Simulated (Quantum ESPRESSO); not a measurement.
**MnSi: parallel and opposed starts**

Wanted: the moments of MnSi and the energy of each order that was tried.

Method: LDA; plane waves with GBRV 1.5 LDA potentials, no spin-orbit coupling, in Quantum ESPRESSO 7.5.

The experiments to compare with:

“Understanding the muSR spectra of MnSi without magnetic polarons” (2014, arxiv:1405.0140) quotes from earlier work for MnSi, cubic B20 (bulk crystal, 0 K): moment (static ordered moment per Mn, T to 0 K) about 0.4 μB [Rounded literature value for the low-temperature limit].

The database entry behind the starting cell differs from later determinations by our own check (0.1 to 0.3 % short, probably kX units), so it need not match the best structure at ambient conditions.

## Step 1: Set-up

Symmetry: P2_13, No. 198, cubic system. Conventional cell: a = 4.548 Å, b = 4.548 Å, c = 4.548 Å, α = 90.00°, β = 90.00°, γ = 90.00°. Nearest to Mn lie 7 Si at 2.30 to 2.53 Å. Nearest to Si lie 7 Mn at 2.30 to 2.53 Å. Farther neighbours are not listed.

Coordinates:

```cif
data_structure
_symmetry_space_group_name_H-M 'P 1'
_symmetry_Int_Tables_number 1
_cell_length_a 4.5480
_cell_length_b 4.5480
_cell_length_c 4.5480
_cell_angle_alpha 90.000
_cell_angle_beta 90.000
_cell_angle_gamma 90.000
_cell_volume 94.07
loop_
_atom_site_label
_atom_site_type_symbol
_atom_site_fract_x
_atom_site_fract_y
_atom_site_fract_z
_atom_site_occupancy
Mn1 Mn 0.13800 0.13800 0.13800 1
Mn2 Mn 0.36200 0.86200 0.63800 1
Mn3 Mn 0.63800 0.36200 0.86200 1
Mn4 Mn 0.86200 0.63800 0.36200 1
Si5 Si 0.84600 0.84600 0.84600 1
Si6 Si 0.65400 0.15400 0.34600 1
Si7 Si 0.34600 0.65400 0.15400 1
Si8 Si 0.15400 0.34600 0.65400 1
```

The cell comes from the Crystallography Open Database.

## Step 2: Start 1: ferro ++++

The signs are those of the starting moments on the seeded atoms, the atoms that are given a moment.

pw.in

```
&CONTROL
  calculation = 'scf'
  prefix = 'pwscf'
  outdir = './tmp'
  pseudo_dir = './pseudo'
  disk_io = 'nowf'
/
&SYSTEM
  ibrav = 0
  nat = 8
  ntyp = 2
  ecutwfc = 40
  ecutrho = 280
  nbnd = 57
  occupations = 'smearing'
  smearing = 'fd'
  degauss = 0.00734986
  nspin = 2
  starting_magnetization(1) = 0.2333
  starting_magnetization(2) = 0
/
&ELECTRONS
  conv_thr = 1.6d-08
  electron_maxstep = 150
  mixing_beta = 0.3
/
ATOMIC_SPECIES
Mn     54.9380 mn_lda_v1.5.uspp.F.UPF
Si     28.0850 si_lda_v1.uspp.F.UPF
CELL_PARAMETERS angstrom
   4.5480000000    0.0000000000    0.0000000000
   0.0000000000    4.5480000000    0.0000000000
   0.0000000000    0.0000000000    4.5480000000
ATOMIC_POSITIONS crystal
Mn      0.1380000000    0.1380000000    0.1380000000
Mn      0.3620000000    0.8620000000    0.6380000000
Mn      0.6380000000    0.3620000000    0.8620000000
Mn      0.8620000000    0.6380000000    0.3620000000
Si      0.8460000000    0.8460000000    0.8460000000
Si      0.6540000000    0.1540000000    0.3460000000
Si      0.3460000000    0.6540000000    0.1540000000
Si      0.1540000000    0.3460000000    0.6540000000
K_POINTS automatic
6 6 6 0 0 0
```

Started as:

```sh
$ OMP_NUM_THREADS=1 mpirun -n 4 pw.x -nk 4 -in pw.in > pw.out
```

The log of the run:

```text
Program PWSCF v.7.5 starts

     Message from routine setup:
     using ibrav=0 with symmetry is DISCOURAGED, use correct ibrav instead

     K-points division:     npool     =       4
     Subspace diagonalization in iterative solution of the eigenvalue problem:

     G-vector sticks info
     --------------------
     sticks:   dense  smooth     PW     G-vecs:    dense   smooth      PW
     Sum        1649     949    293                50181    21823    3695

     Using Slab Decomposition

     bravais-lattice index     =            0
     lattice parameter (alat)  =       8.5945  a.u.
     unit-cell volume          =     634.8308 (a.u.)^3
     number of atoms/cell      =            8
     number of atomic types    =            2
     number of electrons       =        76.00
     number of Kohn-Sham states=           57
     kinetic-energy cutoff     =      40.0000  Ry
     charge density cutoff     =     280.0000  Ry
     scf convergence threshold =      1.6E-08
     mixing beta               =       0.3000
     number of iterations used =            8  plain     mixing
     Exchange-correlation= SLA  PZ   NOGX NOGC
                           (   1   1   0   0   0   0   0)

     celldm(1)=   8.594474  celldm(2)=   0.000000  celldm(3)=   0.000000
     celldm(4)=   0.000000  celldm(5)=   0.000000  celldm(6)=   0.000000

     crystal axes: (cart. coord. in units of alat)
               a(1) = (   1.000000   0.000000   0.000000 )
               a(2) = (   0.000000   1.000000   0.000000 )
               a(3) = (   0.000000   0.000000   1.000000 )

     reciprocal axes: (cart. coord. in units 2 pi/alat)
               b(1) = (  1.000000  0.000000  0.000000 )
               b(2) = (  0.000000  1.000000  0.000000 )
               b(3) = (  0.000000  0.000000  1.000000 )

     PseudoPot. # 1 for Mn read from file:
     mn_lda_v1.5.uspp.F.UPF
     Pseudo is Ultrasoft + core correction, Zval = 15.0
     Generated by new atomic code, or converted to UPF format
     Using radial grid of  859 points,  6 beta functions with:
                l(1) =   0
                l(2) =   0
                l(3) =   1
                l(4) =   1
                l(5) =   2
                l(6) =   2
     Q(r) pseudized with  8 coefficients,  rinner =    0.950   0.950   0.950
                                                       0.950   0.950

     PseudoPot. # 2 for Si read from file:
     si_lda_v1.uspp.F.UPF
     Pseudo is Ultrasoft + core correction, Zval =  4.0
     Generated by new atomic code, or converted to UPF format
     Using radial grid of  899 points,  6 beta functions with:
                l(1) =   0
                l(2) =   0
                l(3) =   1
                l(4) =   1
                l(5) =   2
                l(6) =   2
     Q(r) pseudized with  8 coefficients,  rinner =    0.900   0.900   0.900
                                                       0.900   0.900

     atomic species   valence    mass     pseudopotential
     Mn               15.00    54.93800     Mn( 1.00)
     Si                4.00    28.08500     Si( 1.00)

     Starting magnetic structure
     atomic species   magnetization
     Mn              0.233
     Si              0.000

     12 Sym. Ops. (no inversion) found ( 9 have fractional translation)

   Cartesian axes

     site n.     atom                  positions (alat units)
         1        Mn     tau(   1) = (   0.1380000   0.1380000   0.1380000  )
         2        Mn     tau(   2) = (   0.3620000   0.8620000   0.6380000  )
         3        Mn     tau(   3) = (   0.6380000   0.3620000   0.8620000  )
         4        Mn     tau(   4) = (   0.8620000   0.6380000   0.3620000  )
         5        Si     tau(   5) = (   0.8460000   0.8460000   0.8460000  )
         6        Si     tau(   6) = (   0.6540000   0.1540000   0.3460000  )
         7        Si     tau(   7) = (   0.3460000   0.6540000   0.1540000  )
         8        Si     tau(   8) = (   0.1540000   0.3460000   0.6540000  )

     number of k points=    24  Fermi-Dirac smearing, width (Ry)=  0.0073
                       cart. coord. in units 2pi/alat
        k(    1) = (   0.0000000   0.0000000   0.0000000), wk =   0.0046296
        k(    2) = (   0.0000000   0.0000000   0.1666667), wk =   0.0277778
        k(    3) = (   0.0000000   0.0000000   0.3333333), wk =   0.0277778
        k(    4) = (   0.0000000   0.0000000  -0.5000000), wk =   0.0138889
        k(    5) = (   0.0000000   0.1666667   0.1666667), wk =   0.0555556
        [... 19 further k-points ...]

     Dense  grid:    50181 G-vectors     FFT dimensions: (  48,  48,  48)

     Smooth grid:    21823 G-vectors     FFT dimensions: (  36,  36,  36)

     Check: negative core charge=   -0.000040
     Generating pointlists ...
     new r_m :   0.2086 (alat units)  1.7930 (a.u.) for type    1
     new r_m :   0.2086 (alat units)  1.7930 (a.u.) for type    2

     Initial potential from superposition of free atoms

     starting charge      73.9973, renormalised to      76.0000
     Starting wfcs are   68 randomized atomic wfcs

     Self-consistent Calculation

     iteration #  1     ecut=    40.00 Ry     beta= 0.30
     Davidson diagonalization with overlap
     ethr =  1.00E-02,  avg # of iterations =  4.5

     total energy              =    -881.51931712 Ry
     estimated scf accuracy    <       7.26935813 Ry

     total magnetization       =     5.99 Bohr mag/cell
     absolute magnetization    =     7.15 Bohr mag/cell

     iteration #  2     ecut=    40.00 Ry     beta= 0.30
     Davidson diagonalization with overlap
     ethr =  9.56E-03,  avg # of iterations =  2.2

     total energy              =    -883.04549777 Ry
     estimated scf accuracy    <       3.77890730 Ry

     total magnetization       =     7.70 Bohr mag/cell
     absolute magnetization    =     8.81 Bohr mag/cell

     iteration #  3     ecut=    40.00 Ry     beta= 0.30
     Davidson diagonalization with overlap
     ethr =  4.97E-03,  avg # of iterations =  1.1

     total energy              =    -883.54904244 Ry
     estimated scf accuracy    <       0.12007380 Ry

     total magnetization       =     7.48 Bohr mag/cell
     absolute magnetization    =     8.67 Bohr mag/cell

     [... further iterations left out ...]

     iteration # 17     ecut=    40.00 Ry     beta= 0.30
     Davidson diagonalization with overlap
     ethr =  2.72E-09,  avg # of iterations =  3.0

     total energy              =    -883.61044300 Ry
     estimated scf accuracy    <       0.00000030 Ry

     total magnetization       =     3.19 Bohr mag/cell
     absolute magnetization    =     3.61 Bohr mag/cell

     iteration # 18     ecut=    40.00 Ry     beta= 0.30
     Davidson diagonalization with overlap
     ethr =  3.93E-10,  avg # of iterations =  2.0

     total energy              =    -883.61044301 Ry
     estimated scf accuracy    <       0.00000004 Ry

     total magnetization       =     3.19 Bohr mag/cell
     absolute magnetization    =     3.62 Bohr mag/cell

     iteration # 19     ecut=    40.00 Ry     beta= 0.30
     Davidson diagonalization with overlap
     ethr =  4.64E-11,  avg # of iterations =  4.1

     total energy              =    -883.61044315 Ry
     estimated scf accuracy    <       0.00000002 Ry

     total magnetization       =     3.19 Bohr mag/cell
     absolute magnetization    =     3.61 Bohr mag/cell

     iteration # 20     ecut=    40.00 Ry     beta= 0.30
     Davidson diagonalization with overlap
     ethr =  2.36E-11,  avg # of iterations =  2.1

     Magnetic moment per site  (integrated on atomic sphere of radius R)
     atom   1 (R=0.209)  charge= 13.0034  magn=  0.7982
     atom   2 (R=0.209)  charge= 13.0034  magn=  0.7982
     atom   3 (R=0.209)  charge= 13.0034  magn=  0.7982
     atom   4 (R=0.209)  charge= 13.0034  magn=  0.7982
     atom   5 (R=0.209)  charge=  1.7572  magn= -0.0283
     atom   6 (R=0.209)  charge=  1.7572  magn= -0.0283
     atom   7 (R=0.209)  charge=  1.7572  magn= -0.0283
     atom   8 (R=0.209)  charge=  1.7572  magn= -0.0283

     End of self-consistent calculation

     [... lines left out ...]
     the Fermi energy is    15.2694 ev

!    total energy              =    -883.61044316 Ry
     estimated scf accuracy    <          3.2E-09 Ry
     smearing contrib. (-TS)   =      -0.01710489 Ry
     internal energy E=F+TS    =    -883.59333827 Ry

     The total energy is F=E-TS. E is the sum of the following terms:
     one-electron contribution =    -462.30320106 Ry
     hartree contribution      =     271.77490573 Ry
     xc contribution           =    -122.83370857 Ry
     ewald contribution        =    -570.23133436 Ry

     total magnetization       =     3.19 Bohr mag/cell
     absolute magnetization    =     3.61 Bohr mag/cell

     convergence has been achieved in  20 iterations

=------------------------------------------------------------------------------=
   JOB DONE.
=------------------------------------------------------------------------------=
```

The job ended after 60 s (4 MPI ranks of Intel Xeon Platinum 8488C (Sapphire Rapids), shared host; peak memory 0.62 GiB; 4 min of CPU time).

Spin moment in the atom's sphere by atom:

```csv
atom,spin moment in the atom's sphere (μB)
Mn1,0.798
Mn2,0.798
Mn3,0.798
Mn4,0.798
Si5,-0.028
Si6,-0.028
Si7,-0.028
Si8,-0.028
```

Read from the output:

| Item | Value |
| --- | --- |
| smearing term TS | 0.2327 eV |
| magnetization | 3.187 μB |
| absolute magnetization | 3.613 μB |
| final state | ferromagnetic |

[end of part 1 of 2]

[Logs and program files are shortened in this print: banners, set-up blocks, solver, clock and traceback lines can be left out without a mark of their own.]

[Logs are printed without paths, hosts, clocks, repeated set-up lines and the standing remarks that a program may print on its own settings, such as how far it seeks lower states.]

[Hosts, paths, dates, database ids (printed as entryN), source tags and the programs' standing remarks are cut or masked in the printed files.]

[Where a cell is said to come from a database of computed structures, the database is the Materials Project.]
